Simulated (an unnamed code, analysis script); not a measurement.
# Easy axis and orbital moments of CmBi

Aim: the energy of CmBi against the direction of its moments, and how it hangs on mesh and method.

Calculated with the unnamed code; PBE, PAW set soft_2.

In doubt: an open 5f shell, unless half filled, can sit in one of many states, so energies may not be the lowest and differences between runs may mislead.

## Step 1: The structure

The structure is cubic, space group Fm-3m (No. 225). Conventional cell: a = 6.328 Å, b = 6.328 Å, c = 6.328 Å, α = 90.00°, β = 90.00°, γ = 90.00°. Nearest to Cm lie 6 Bi at 3.16 Å. Bi has 6 Cm at 3.16 Å nearest. Farther neighbours are not listed.

## Step 2: Collinear start 1: ferro +

The order that a run ends on hangs on its start, so several orders are typed, some in doubled cells, and the lowest is carried on.

Input file input.yaml:

```yaml
crystal:
  lattice:
    - [0.0, 3.164, 3.164]
    - [3.164, 0.0, 3.164]
    - [3.164, 3.164, 0.0]
  atoms:
    - { symbol: Cm, position: [0.5, 0.5, 0.5], spin: 7.0 }
    - { symbol: Bi, position: [0.0, 0.0, 0.0] }
magnetization:
  spin_polarized: true
kpoints:
  mp_grid: { grid: [6, 6, 6] }
hamiltonian:
  xc: pbe
scf:
  occupations: { method: fermi_dirac, width: 0.03 }
  max_iter: 120
  convergence: { dr2_threshold: 1.0e-08 }
  lower_state_search: "off"
output:
  write_density: true
  write_potential: true
  elf: true
  volumetric_format: npy
```

Run with:

```
$ dft run input.yaml --threads 1 --pin off --max-ram 2048MiB --backend cpu --events-out ev --progress --plain --runs-dir out
```

Numbers of over 12 decimals in the logs are rounded to 6 here.

What it wrote:

```text
Engine: dft, aarch64-unknown-linux-gnu
Pseudopotentials: kind: paw
Pseudopotential: Cm, paw, valence charge 18, recommended cutoff 420 eV (normal), Cm.paw
Pseudopotential: Bi, paw, valence charge 15, recommended cutoff 420 eV (normal), Bi.paw
Functional definition: PBE
  parameter kappa = 0.804
  parameter beta = 0.066725
  exchange = pbe_x(kappa = kappa, mu = beta*pi^2/3)
  correlation = pbe_c(beta = beta)
Crystal: 2 atoms, lattice volume = 63.349 Å³
Basis set: ecut = 420 eV, 1243 PW (Γ)
Bands: 24, of which v1, the nominal top of the filled ones, is band 17 counted from 1 (16 counted from 0)
Symmetry: 48 space group operations
Space group: Fm-3m (ITA 225), of the structure as read, at distance tolerance 4.0e-5 Å
Magnetic group: BNS 225.116 (UNI 1618), of the structure as read, at distance tolerance 4.0e-5 Å
k-points: 16 of 216
Non-local potential: Cm, projectors of the file, l = 0: 3, l = 1: 2, l = 2: 2, l = 3: 3
Non-local potential: Bi, projectors of the file, l = 0: 2, l = 1: 2, l = 2: 2, l = 3: 2
PAW form: soft (Blöchl's): semilocal exchange-correlation on the pseudo side does not see the compensation charge
PAW one-centre angular grid: Cm, 590 points (default); XC on 64 Gauss nodes
PAW one-centre angular grid: Bi, 590 points (default); XC on 64 Gauss nodes
Initial density: superposition of atomic densities (chi_scale 0.1, normalization cell)
Starting moments: Σ|m| = 7 μB on 1 of 2 sites
Initial wavefunctions: pseudopotential atomic-orbital guess
Functional: x = pbe(κ = 0.804, μ = 0.219515), c = pbe(β = 0.066725)
iter 1 solved again at ethr=1.18e-3 eV; its pass at ethr=3.10e-3 eV (dr2=3.88e-1 eV) is discarded
SCF iter   1: F=—  HF=-28591.042164 eV  |F-HF|=—  |Δ(HF+E_count)|=         —  Δρ=1.14e-1 (↑1.03e-1 ↓1.14e-1)  dr2=3.87e-1  dr2_m=6.76e0  M=7.000 μB ∫|m|=7.157 μB  β_m=1.00  ethr=1.18e-3  ⟨swp⟩=1.0  Hψ=3988  notcnv=0
preconditioner: auto → none  [insulator: Δε(μ)=0.339 eV  Ē_g=14.766 eV  σ=0.030 eV  W_gap=0.51  n_scr=14 (ndim 8)  ℏωp=26.0 eV  f_vac=0.000  D(μ)=0.48/eV (n_scr^D=0)  ε∞_Penn≈4.1]
SCF iter   2: F=—  HF=-28588.582079 eV  |F-HF|=—  |Δ(HF+E_count)|=    2.46e0  Δρ=1.23e-2 (↑1.23e-2 ↓8.36e-3)  dr2=1.23e-1  dr2_m=3.29e-2  M=6.933 μB ∫|m|=7.033 μB  β_m=0.30  ethr=1.17e-3  ⟨swp⟩=2.5  Hψ=1859  notcnv=0
SCF iter   3: F=—  HF=-28590.565209 eV  |F-HF|=—  |Δ(HF+E_count)|=    1.98e0  Δρ=1.00e-2 (↑7.03e-3 ↓1.00e-2)  dr2=6.78e-2  dr2_m=2.89e-2  M=6.987 μB ∫|m|=7.109 μB  β_m=1.00  ethr=3.71e-4  ⟨swp⟩=2.1  Hψ=1690  notcnv=0  defer=1
SCF iter   4: F=—  HF=-28591.141832 eV  |F-HF|=—  |Δ(HF+E_count)|=   5.77e-1  Δρ=1.22e-3 (↑9.97e-4 ↓1.22e-3)  dr2=1.46e-3  dr2_m=4.06e-5  M=6.977 μB ∫|m|=7.091 μB  β_m=0.30  ethr=2.05e-4  ⟨swp⟩=2.2  Hψ=1449  notcnv=0  defer=4
SCF iter   5: F=—  HF=-28591.749374 eV  |F-HF|=—  |Δ(HF+E_count)|=   6.08e-1  Δρ=6.80e-4 (↑6.73e-4 ↓6.80e-4)  dr2=5.09e-4  dr2_m=1.24e-4  M=6.980 μB ∫|m|=7.098 μB  β_m=1.00  ethr=4.43e-6  ⟨swp⟩=2.5  Hψ=1831  notcnv=0  defer=4
SCF iter   6: F=—  HF=-28592.018147 eV  |F-HF|=—  |Δ(HF+E_count)|=   2.69e-1  Δρ=4.92e-4 (↑4.92e-4 ↓4.68e-4)  dr2=3.10e-4  dr2_m=3.84e-5  M=6.979 μB ∫|m|=7.100 μB  β_m=1.00  ethr=1.54e-6  ⟨swp⟩=2.5  Hψ=1528  notcnv=0  defer=4
SCF iter   7: F=—  HF=-28592.144765 eV  |F-HF|=—  |Δ(HF+E_count)|=   1.27e-1  Δρ=1.73e-4 (↑1.50e-4 ↓1.73e-4)  dr2=2.60e-5  dr2_m=9.67e-6  M=6.978 μB ∫|m|=7.103 μB  β_m=1.00  ethr=9.38e-7  ⟨swp⟩=2.7  Hψ=1494  notcnv=0  defer=4
SCF iter   8: F=—  HF=-28592.207448 eV  |F-HF|=—  |Δ(HF+E_count)|=   6.27e-2  Δρ=1.94e-4 (↑1.82e-4 ↓1.94e-4)  dr2=5.48e-5  dr2_m=9.67e-6  M=6.979 μB ∫|m|=7.105 μB  β_m=0.30  ethr=7.88e-8  ⟨swp⟩=3.0  Hψ=1637  notcnv=0  defer=4
Mixer restart at iter 8: flushing history
spin-set hold released at iteration 8 (site moments contracting): the magnetisation degrees of freedom join the quasi-Newton model from the next iteration; the mixer history was flushed
SCF iter   9: F=—  HF=-28592.238023 eV  |F-HF|=—  |Δ(HF+E_count)|=   3.06e-2  Δρ=1.87e-4 (↑1.61e-4 ↓1.87e-4)  dr2=2.75e-5  dr2_m=1.07e-5  M=6.979 μB ∫|m|=7.107 μB  β_m=0.65  ethr=7.88e-8  ⟨swp⟩=3.0  Hψ=1453  notcnv=0  defer=4
SCF iter  10: F=—  HF=-28592.268354 eV  |F-HF|=—  |Δ(HF+E_count)|=   3.03e-2  Δρ=1.84e-4 (↑1.34e-4 ↓1.84e-4)  dr2=5.83e-5  dr2_m=3.40e-6  M=6.978 μB ∫|m|=7.111 μB  β_m=0.65  ethr=7.88e-8  ⟨swp⟩=3.0  Hψ=1890  notcnv=0  defer=4
SCF iter  11: F=—  HF=-28592.268385 eV  |F-HF|=—  |Δ(HF+E_count)|=   3.09e-5  Δρ=1.68e-4 (↑1.68e-4 ↓1.56e-4)  dr2=9.95e-5  dr2_m=1.96e-7  M=6.978 μB ∫|m|=7.110 μB  β_m=0.48  ethr=7.88e-8  ⟨swp⟩=2.1  Hψ=1297  notcnv=0  defer=4
SCF iter  12: F=—  HF=-28592.268358 eV  |F-HF|=—  |Δ(HF+E_count)|=   2.66e-5  Δρ=4.20e-5 (↑3.40e-5 ↓4.20e-5)  dr2=1.25e-6  dr2_m=4.92e-7  M=6.978 μB ∫|m|=7.111 μB  β_m=0.68  ethr=7.88e-8  ⟨swp⟩=2.0  Hψ=1293  notcnv=0  defer=4
SCF iter  13: F=—  HF=-28592.268349 eV  |F-HF|=—  |Δ(HF+E_count)|=   8.65e-6  Δρ=4.47e-6 (↑2.65e-6 ↓4.47e-6)  dr2=1.49e-8  dr2_m=4.29e-9  M=6.978 μB ∫|m|=7.111 μB  β_m=0.73  ethr=3.79e-9  ⟨swp⟩=2.2  Hψ=1173  notcnv=0  defer=4
SCF iter  14: F=-28592.268349 eV  HF=-28592.268349 eV  |F-HF|=1.09e-10  |Δ(HF+E_count)|=   3.87e-9  Δρ=6.00e-7 (↑6.00e-7 ↓4.97e-7)  dr2=2.76e-10  dr2_m=1.27e-10  M=6.978 μB ∫|m|=7.111 μB  ethr=3.03e-11  ⟨swp⟩=3.5  Hψ=1792  notcnv=0
SCF 1 converged in 14 iterations: F = -28592.268349 eV  dr2 = 2.76e-10
  greatest PAW one-centre occupation: 0.994 electrons in one spin orbital (limit 2), on the Cm atom at site 0 (counted from 0), in its partial waves of l = 0
SCF converged after 14 iterations
Magnetization: 6.9780 μB (19.9890 up, 13.0110 down)
Absolute magnetization: 7.1119 μB (∫|ρ↑−ρ↓|, with the PAW one-centre terms)
Spin contamination: 0.0390 ħ² per cell (⟨S²⟩ above its minimum at these occupations)
Per-site moments (μB) at R_I (Å): [(6.777267, 1.305150), (-0.058301, 1.305150)]
Free energy (F): -28592.268349 eV
Harris-Foulkes:  -28592.268349 eV  (|F-HF|=1.09e-10)
Internal energy: -28592.266962 eV  (E = F + TS)
E sigma→0 (E₀):  -28592.267656 eV
Entropy (-TS):   -0.001387 eV (-0.694 meV/atom)
Fermi energy:    12.852204 eV
--- Per-component energies (eV) ---
  E_band       = -75.474047
  E_kinetic    = 661.975441
  E_local      = -3352.037349  (includes V_loc(G=0)·N_el)
  E_nonlocal   = 1341.568134
  E_hartree    = 1187.982247
  E_xc         = -326.928997
  E_vxc        = -336.337680  (∫ρ·V_xc dr)
  E_paw        = -24571.423062  (= ΣΔE_a)
  E_vpaw       = -766.606326  (= ΣTr[D̂ρ^β])
  E_aug_tail   = -0.000441  (compensation charges beyond the density's cutoff)
  E_ewald      = -3533.402935
  E_smearing   = -0.001387  (= −TS)
  E_closure    = -0.000000  (closes the sum)
  Σ components = -28592.268349   (vs F -28592.268349, Δ=0.00e0)
--- Band table (eV; the first three rows and the last of 32) ---
  k-point 0 ↑: bands = [... 13 lower, 9.6044, 9.7370, 9.7370, 9.7370, 13.7490, 13.7490, 13.7490, 14.2365, ... 3 higher]
  k-point 1 ↑: bands = [... 13 lower, 9.6213, 9.7111, 9.7111, 9.7385, 11.6054, 12.5355, 12.5355, 14.1250, ... 3 higher]
  k-point 2 ↑: bands = [... 13 lower, 9.6538, 9.6688, 9.6688, 9.7416, 10.0041, 11.3094, 11.3094, 14.6424, ... 3 higher]
  k-point 15 ↓: bands = [... 13 lower, 13.2709, 13.4204, 13.4711, 13.4996, 13.5518, 13.6135, 13.7998, 15.2932, ... 3 higher]
```

Elapsed: 4 s, on 1 thread of Arm Neoverse V2, shared host; peak memory 0.37 GiB.

In the SCF lines HF is the Harris–Foulkes energy and dr2 the Hartree energy of the density residual, in eV; the loop may stop once dr2 is under the threshold and the program's other checks hold. Hψ counts applications of the Hamiltonian.

It ends ferromagnetic, with 6.78 μB on the largest site.

## Step 3: Collinear start 2: antiferro q=(0,1/2,1/2) +-

A self-consistent run from these starting moments shows which magnetic state they lead to.

input.yaml, the sections that differ from step 2:

```yaml
crystal:
  lattice:
    - [0.0, 3.164, 3.164]
    - [6.328, 0.0, 6.328]
    - [6.328, 3.164, 3.164]
  atoms:
    - { symbol: Cm, position: [0.5, 0.0, 0.5], spin: 7.0 }
    - { symbol: Cm, position: [0.5, 0.5, 0.5], spin: -7.0 }
    - { symbol: Bi, position: [0.0, 0.0, 0.0] }
    - { symbol: Bi, position: [0.0, 0.5, 0.0] }
kpoints:
  mp_grid: { grid: [6, 3, 6] }
# magnetization, hamiltonian, scf: as in step 2
# output: removed
```

What it wrote:

```text
[...]
Crystal: 4 atoms, lattice volume = 126.698 Å³
Basis set: ecut = 420 eV, 2477 PW (Γ)
Bands: 48, of which v1, the nominal top of the filled ones, is band 33 counted from 1 (32 counted from 0)
Symmetry: 16 space group operations
[...]
k-points: 20 of 108
[...]
Starting moments: Σ|m| = 14 μB on 2 of 4 sites
[...]
Absolute magnetization: 14.0554 μB (∫|ρ↑−ρ↓|, with the PAW one-centre terms)
[...]
Per-site moments (μB) at R_I (Å): [(6.740143, 1.305150), (-6.740143, 1.305150), (0.039069, 1.305150), (-0.039069, 1.305150)]
Free energy (F): -57184.542417 eV
[...]
Internal energy: -57184.540642 eV  (E = F + TS)
E sigma→0 (E₀):  -57184.541529 eV
Entropy (-TS):   -0.001774 eV (-0.444 meV/atom)
Fermi energy:    12.716610 eV
[...]
[key lines of the parts left out:]
SCF converged after 15 iterations
Magnetization: 0.0000 μB (33.0000 up, 33.0000 down)
```

Run time: 8.6 s. Hardware: 1 thread; peak memory 0.56 GiB.

It ends antiferromagnetic, with 6.74 μB on the largest site.

## Step 4: Collinear start 3: antiferro q=(0,0,1/2) +-

A self-consistent run from these starting moments shows which magnetic state they lead to.

This run holds the same structure in another cell (b 8.949 → 4.475 Å, c 7.750 → 8.949 Å, α 30.0 → 60.0°, β 54.7 → 60.0°).

input.yaml, the sections that differ from step 3:

```yaml
crystal:
  lattice:
    - [0.0, 3.164, 3.164]
    - [3.164, 0.0, 3.164]
    - [6.328, 6.328, 0.0]
  atoms:
    - { symbol: Cm, position: [0.5, 0.5, 0.25], spin: 7.0 }
    - { symbol: Cm, position: [0.5, 0.5, 0.75], spin: -7.0 }
    - { symbol: Bi, position: [0.0, 0.0, 0.0] }
    - { symbol: Bi, position: [0.0, 0.0, 0.5] }
kpoints:
  mp_grid: { grid: [6, 6, 3] }
# magnetization, hamiltonian, scf: as in step 3
```

What it wrote:

```text
[...]
Crystal: 4 atoms, lattice volume = 126.698 Å³
Basis set: ecut = 420 eV, 2467 PW (Γ)
Bands: 48, of which v1, the nominal top of the filled ones, is band 33 counted from 1 (32 counted from 0)
Symmetry: 12 space group operations
[...]
k-points: 16 of 108
[...]
Starting moments: Σ|m| = 14 μB on 2 of 4 sites
[...]
Absolute magnetization: 14.1309 μB (∫|ρ↑−ρ↓|, with the PAW one-centre terms)
[...]
Per-site moments (μB) at R_I (Å): [(6.756964, 1.305150), (-6.756964, 1.305150), (3.074838915225503e-17, 1.305150), (-2.7323871697521142e-17, 1.305150)]
Free energy (F): -57184.535002 eV
[...]
Internal energy: -57184.533347 eV  (E = F + TS)
E sigma→0 (E₀):  -57184.534175 eV
Entropy (-TS):   -0.001655 eV (-0.414 meV/atom)
Fermi energy:    12.631941 eV
[...]
[key lines of the parts left out:]
SCF converged after 15 iterations
Magnetization: 0.0000 μB (33.0000 up, 33.0000 down)
```

The job ended after 8.1 s (1 thread; peak memory 0.51 GiB).

It ends antiferromagnetic, with 6.76 μB on the largest site.

## Step 5: Which start is lowest

```tsv
typed order	atoms	final state	energy (meV/atom)	largest moment (μB)
ferro +	2	ferromagnetic	1.43	6.78
antiferro q=(0,1/2,1/2) +-	4	antiferromagnetic	0.00	6.74
antiferro q=(0,0,1/2) +-	4	antiferromagnetic	1.85	6.76
```

The session goes on from the lowest state with moments found, typed antiferro q=(0,1/2,1/2) +-.

Spin moment in the atom's sphere by atom:

```tsv
atom	spin moment in the atom's sphere (μB)
Cm1	6.74
Cm2	-6.74
Bi3	0.04
Bi4	-0.04
```

Tables count atoms from 1; parts of the log count from 0.

## Step 6: Denser mesh

Levels at the Fermi energy are partly filled, so moments and energy differences can hang on the k-mesh, and the state is solved again on a denser one.

input.yaml, the sections that differ from step 4:

```yaml
crystal:
  lattice:
    - [0.0, 3.164, 3.164]
    - [6.328, 0.0, 6.328]
    - [6.328, 3.164, 3.164]
  atoms:
    - { symbol: Cm, position: [0.5, 0.0, 0.5], spin: 6.74 }
    - { symbol: Cm, position: [0.5, 0.5, 0.5], spin: -6.74 }
    - { symbol: Bi, position: [0.0, 0.0, 0.0] }
    - { symbol: Bi, position: [0.0, 0.5, 0.0] }
kpoints:
  mp_grid: { grid: [11, 11, 11] }
basis:
  ecutwfc: 420.0
checkpoint:
  read: start
  write: ck
  compress: false
  write_wavefunctions: false
  write_every: 100000
# magnetization, hamiltonian, scf: as in step 4
```

Run with:

```
$ dft run input.yaml --threads 4 --pin off --max-ram 8192MiB --backend cpu --events-out ev --progress --plain --runs-dir out
```

What it wrote:

```text
[...]
Absolute magnetization: 14.0487 μB (∫|ρ↑−ρ↓|, with the PAW one-centre terms)
[...]
Per-site moments (μB) at R_I (Å): [(6.741551, 1.305150), (-6.741551, 1.305150), (0.033948, 1.305150), (-0.033948, 1.305150)]
Free energy (F): -57184.556969 eV
[...]
Internal energy: -57184.554998 eV  (E = F + TS)
E sigma→0 (E₀):  -57184.555983 eV
Entropy (-TS):   -0.001971 eV (-0.493 meV/atom)
Fermi energy:    12.770495 eV
[...]
[key lines of the parts left out:]
SCF converged after 6 iterations
Magnetization: -0.0000 μB (33.0000 up, 33.0000 down)
```

Elapsed: 11 s, on 4 threads; peak memory 1.3 GiB.

Spin moment in the atom's sphere by atom:

```tsv
atom	spin moment in the atom's sphere (μB)
Cm1	6.74
Cm2	-6.74
Bi3	0.03
Bi4	-0.03
```

The run ends antiferromagnetic, with a net moment of 0 μB a cell.

The folder named start holds the saved collinear state.

(Continued in part 2 of 2.)

[Logs and program files are shortened in this print: banners, set-up blocks, solver, clock and traceback lines can be left out without a mark of their own.]

[Logs are printed without paths, hosts, clocks, repeated set-up lines and the standing remarks that a program may print on its own settings, such as how far it seeks lower states.]

[Hosts, paths, dates, database ids (printed as entryN), source tags and the programs' standing remarks are cut or masked in the printed files.]
